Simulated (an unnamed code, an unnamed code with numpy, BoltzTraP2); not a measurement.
# Band extrema and thermoelectric coefficients of NaH, part 2 of 2

How do electrons and holes move in NaH? Find the band edges, their curvature and the transport coefficients against doping.

unnamed code; DFT PBEsol, scalar-relativistic, plane waves, PAW.

So far, gap on the ground-state mesh (eV): step 2 (a first look on a coarse mesh) 3.57; step 3 (relaxing cell and atoms, k-mesh 8×8×8, smearing width 0.02 eV) 3.61; step 6 (k-mesh 8×8×8, smearing width 0.01 eV, other band count) 3.61.

### Step 7. Transport from the interpolated bands (continued)

Table of density of states by energy, zero at the valence-band maximum; read off at these points:

energy (eV), density of states (states/eV/cell) and a bar:
```
    -1.40       0.55 ###########
    -1.20       0.64 ############
    -1.00       0.80 ###############
    -0.80       1.05 ####################
    -0.60       1.05 ####################
    -0.40       1.10 #####################
    -0.20       1.41 ###########################
    -0.14       1.55 ##############################
     0.00       0.16 ###
     0.20       0.00 
     0.40       0.00 
     0.60       0.00 
     0.80       0.00 
     1.00       0.00 
     1.20       0.00 
     1.40       0.00 
     1.60       0.00 
     1.80       0.00 
     2.00       0.00 
     2.20       0.00 
     2.40       0.00 
     2.60       0.00 
     2.80       0.00 
     3.00       0.00 
     3.20       0.00 
     3.40       0.00 
     3.60       0.02 
     3.80       0.16 ###
     4.00       0.24 #####
     4.20       0.31 ######
     4.40       0.38 #######
     4.60       0.62 ############
     4.80       0.83 ################
     5.00       1.32 #########################
```

Settings: bands on 24×24×24 points, 2526 star functions (5 a point), sums on 120×120×120; no shift of the gap.

The thermal density-of-states mass of electrons, 1.5 mₑ, agrees with 1.5 mₑ from the curvature and the valley count.

### Step 8. BoltzTraP2

A public code on the same bands checks the own sums.

This step: DFT PBEsol, scalar-relativistic, plane waves, PAW; rigid bands, constant relaxation time (BoltzTraP2 26.3.1).

Run with:

```sh
btp2 -vv -n 2 interpolate -m 8 -e -0.14 -E 0.14 boltztrap.boltztrap
btp2 -vv -n 2 integrate interpolation.bt2 300:1000:300
```

It took 7.5 s on 2 threads of Arm Neoverse V2, shared host; peak memory 0.57 GiB.

Resolved: 1.6 or more steps of the interpolation mesh to the thermal or Fermi wavevector, and some 400 points in the thermal shell; interpolated between the rows of .condtens and .halltens to the stated doping; x, y and z agree. Transport, by row:

| T (K) | doping (cm^-3, + holes) | mu - E_VBM (eV) | S x (uV/K) | sigma/tau x (1/(Ω m s)) | kappa_e/tau x (W/(m K s)) | R_H xyz, B along z (cm³/C) | resolved by the mesh |
| --- | --- | --- | --- | --- | --- | --- | --- |
| 300 | -1.00e21 | 3.839 | -46.1 | 5.78e19 | 4.06e14 | -0.00451 | yes |
| 300 | -3.00e20 | 3.707 | -95.2 | 1.79e19 | 1.14e14 | -0.0149 | no |
| 300 | -1.00e20 | 3.644 | -167.4 | 5.92e18 | 3.56e13 | -0.0452 | no |
| 300 | -3.00e19 | 3.6 | -259.7 | 1.79e18 | 1.03e13 | -0.149 | yes |
| 300 | -1.00e19 | 3.568 | -351.3 | 6.00e17 | 3.35e12 | -0.446 | yes |
| 300 | -1.00e18 | 3.507 | -548.3 | 6.01e16 | 3.31e11 | -4.46 | yes |
| 300 | 1.00e18 | 0.1513 | 735.9 | 1.97e16 | 1.21e11 | 4.39 | yes |
| 300 | 1.00e19 | 0.0916 | 537.9 | 1.97e17 | 1.22e12 | 0.438 | yes |
| 300 | 3.00e19 | 0.0627 | 444 | 5.90e17 | 3.66e12 | 0.146 | yes |
| 300 | 1.00e20 | 0.0299 | 342.5 | 1.97e18 | 1.22e13 | 0.0432 | yes |
| 300 | 3.00e20 | -0.003 | 253.9 | 5.89e18 | 3.68e13 | 0.014 | yes |
| 300 | 1.00e21 | -0.0479 | 167.1 | 1.95e19 | 1.22e14 | 0.0038 | yes |
| 600 | -1.00e21 | 3.83 | -87.5 | 5.73e19 | 7.49e14 | -0.00453 | yes |
| 600 | -3.00e20 | 3.686 | -161.8 | 1.76e19 | 2.10e14 | -0.015 | yes |
| 600 | -1.00e20 | 3.604 | -246.5 | 5.89e18 | 6.68e13 | -0.045 | yes |
| 600 | -3.00e19 | 3.532 | -346.4 | 1.77e18 | 1.97e13 | -0.15 | yes |
| 600 | -1.00e19 | 3.473 | -440 | 5.91e17 | 6.52e12 | -0.45 | yes |
| 600 | -1.00e18 | 3.353 | -637.8 | 5.91e16 | 6.49e11 | -4.5 | yes |
| 600 | 1.00e18 | 0.3639 | 829.4 | 1.91e16 | 1.87e11 | 3.23 | yes |
| 600 | 1.00e19 | 0.2448 | 631.2 | 1.91e17 | 1.88e12 | 0.322 | yes |
| 600 | 3.00e19 | 0.1877 | 536.6 | 5.73e17 | 5.64e12 | 0.107 | yes |
| 600 | 1.00e20 | 0.1245 | 433.4 | 1.91e18 | 1.88e13 | 0.0319 | yes |
| 600 | 3.00e20 | 0.0649 | 339.9 | 5.72e18 | 5.63e13 | 0.0104 | yes |
| 600 | 1.00e21 | -0.0066 | 239.8 | 1.90e19 | 1.86e14 | 0.00292 | yes |
| 900 | -1.00e21 | 3.814 | -122.1 | 5.67e19 | 1.05e15 | -0.00455 | yes |
| 900 | -3.00e20 | 3.652 | -207.6 | 1.73e19 | 2.99e14 | -0.0151 | yes |
| 900 | -1.00e20 | 3.545 | -296.5 | 5.81e18 | 9.73e13 | -0.0452 | yes |
| 900 | -3.00e19 | 3.445 | -398.1 | 1.75e18 | 2.89e13 | -0.151 | yes |
| 900 | -1.00e19 | 3.357 | -492.1 | 5.83e17 | 9.59e12 | -0.452 | yes |
| 900 | -1.00e18 | 3.178 | -690.2 | 5.83e16 | 9.54e11 | -4.52 | yes |
| 900 | 1.00e18 | 0.5953 | 868.4 | 1.86e16 | 2.34e11 | 2.5 | yes |
| 900 | 1.00e19 | 0.4166 | 670.2 | 1.86e17 | 2.36e12 | 0.25 | yes |
| 900 | 3.00e19 | 0.3312 | 575.6 | 5.57e17 | 7.08e12 | 0.0832 | yes |
| 900 | 1.00e20 | 0.237 | 471.9 | 1.86e18 | 2.36e13 | 0.0248 | yes |
| 900 | 3.00e20 | 0.1494 | 377.5 | 5.56e18 | 7.10e13 | 0.00814 | yes |
| 900 | 1.00e21 | 0.0478 | 274.6 | 1.84e19 | 2.38e14 | 0.00231 | yes |

Where its mesh resolves the carriers it lies within 1 µV/K of the own sums, in the mean over directions.

### Step 9. Transport again, with the gap or the interpolation changed

Another number of star functions tests whether the interpolation has settled.

This step: DFT PBEsol, scalar-relativistic, plane waves, PAW (unnamed code with numpy post-processing).

Mean of the diagonal. Table of Seebeck coefficient by n-type doping:

| n-type doping (cm^-3) | 300 K (μV/K) | 600 K (μV/K) | 900 K (μV/K) |
| --- | --- | --- | --- |
| 1.0e17 | -747 | -836 | -889 |
| 1.0e18 | -549 | -638 | -690 |
| 3.0e18 | -455 | -543 | -596 |
| 1.0e19 | -352 | -440 | -492 |
| 3.0e19 | -261 | -346 | -398 |
| 1.0e20 | -167 | -246 | -296 |
| 3.0e20 | -95.5 | -162 | -208 |
| 1.0e21 | -45.7 | -87.3 | -122 |

Mean of the diagonal. Seebeck coefficient against p-type doping:

| p-type doping (cm^-3) | 300 K (μV/K) | 600 K (μV/K) | 900 K (μV/K) |
| --- | --- | --- | --- |
| 1.0e17 | 934 | 1028 | 1067 |
| 1.0e18 | 736 | 830 | 869 |
| 3.0e18 | 641 | 735 | 774 |
| 1.0e19 | 538 | 631 | 670 |
| 3.0e19 | 444 | 537 | 576 |
| 1.0e20 | 342 | 433 | 472 |
| 3.0e20 | 253 | 340 | 378 |
| 1.0e21 | 167 | 240 | 275 |

Settings: bands on 24×24×24 points, 5859 star functions (12 a point), sums on 120×120×120; no shift of the gap.

For p-type 1e18 cm⁻³ at 900 K the Seebeck coefficient goes from 869 to 869 µV/K.

### Step 10. Outcome

```yaml
gap: 3.607 eV, indirect
valence_band_maximum: W
conduction_band_minimum: L
electron_masses_m: 0.223, 0.999, 0.999
electron_valleys: 4
hole_masses_m: 1.08, 1.08, 3.37
hole_valleys: 6
seebeck_coefficient_at_300_k_n_type_1e19_cm_minus3_x_y_z: -352, -352, -352 µV/K
seebeck_coefficient_at_300_k_p_type_1e19_cm_minus3_x_y_z: 538, 538, 538 µV/K
```

NaH has an indirect gap of 3.61 eV at this level, from W to L, with conductivity masses of 0.46 mₑ (from the curvature) for electrons and 1.4 mₑ for holes. The conduction valley is strongly anisotropic: its heaviest mass is 4.5 times its lightest. At 1e20 cm⁻³ and 300 K the power factor over τ is larger for holes, by a factor of 1.4; equal relaxation times are assumed, which favours heavy bands. BoltzTraP2 and the finer own interpolation differ by 0 µV/K in the median over 34 shared points, 1 at most. Between 1e17 and 1e18 cm⁻³ the Seebeck coefficient of holes falls by 198 µV/K, the (k/e) ln 10 = 198 µV/K a decade of a non-degenerate gas. Semilocal functionals usually give gaps that are too small, and light masses that are too light along with them.

[Launcher and loader lines and one remark on files are left out of these logs.]

[Logs are printed without paths, hosts, clocks, repeated set-up lines and the standing remarks that a program may print on its own settings, such as how far it seeks lower states.]

[Hosts, paths, dates, database ids (printed as entryN), source tags and the programs' standing remarks are cut or masked in the printed files.]
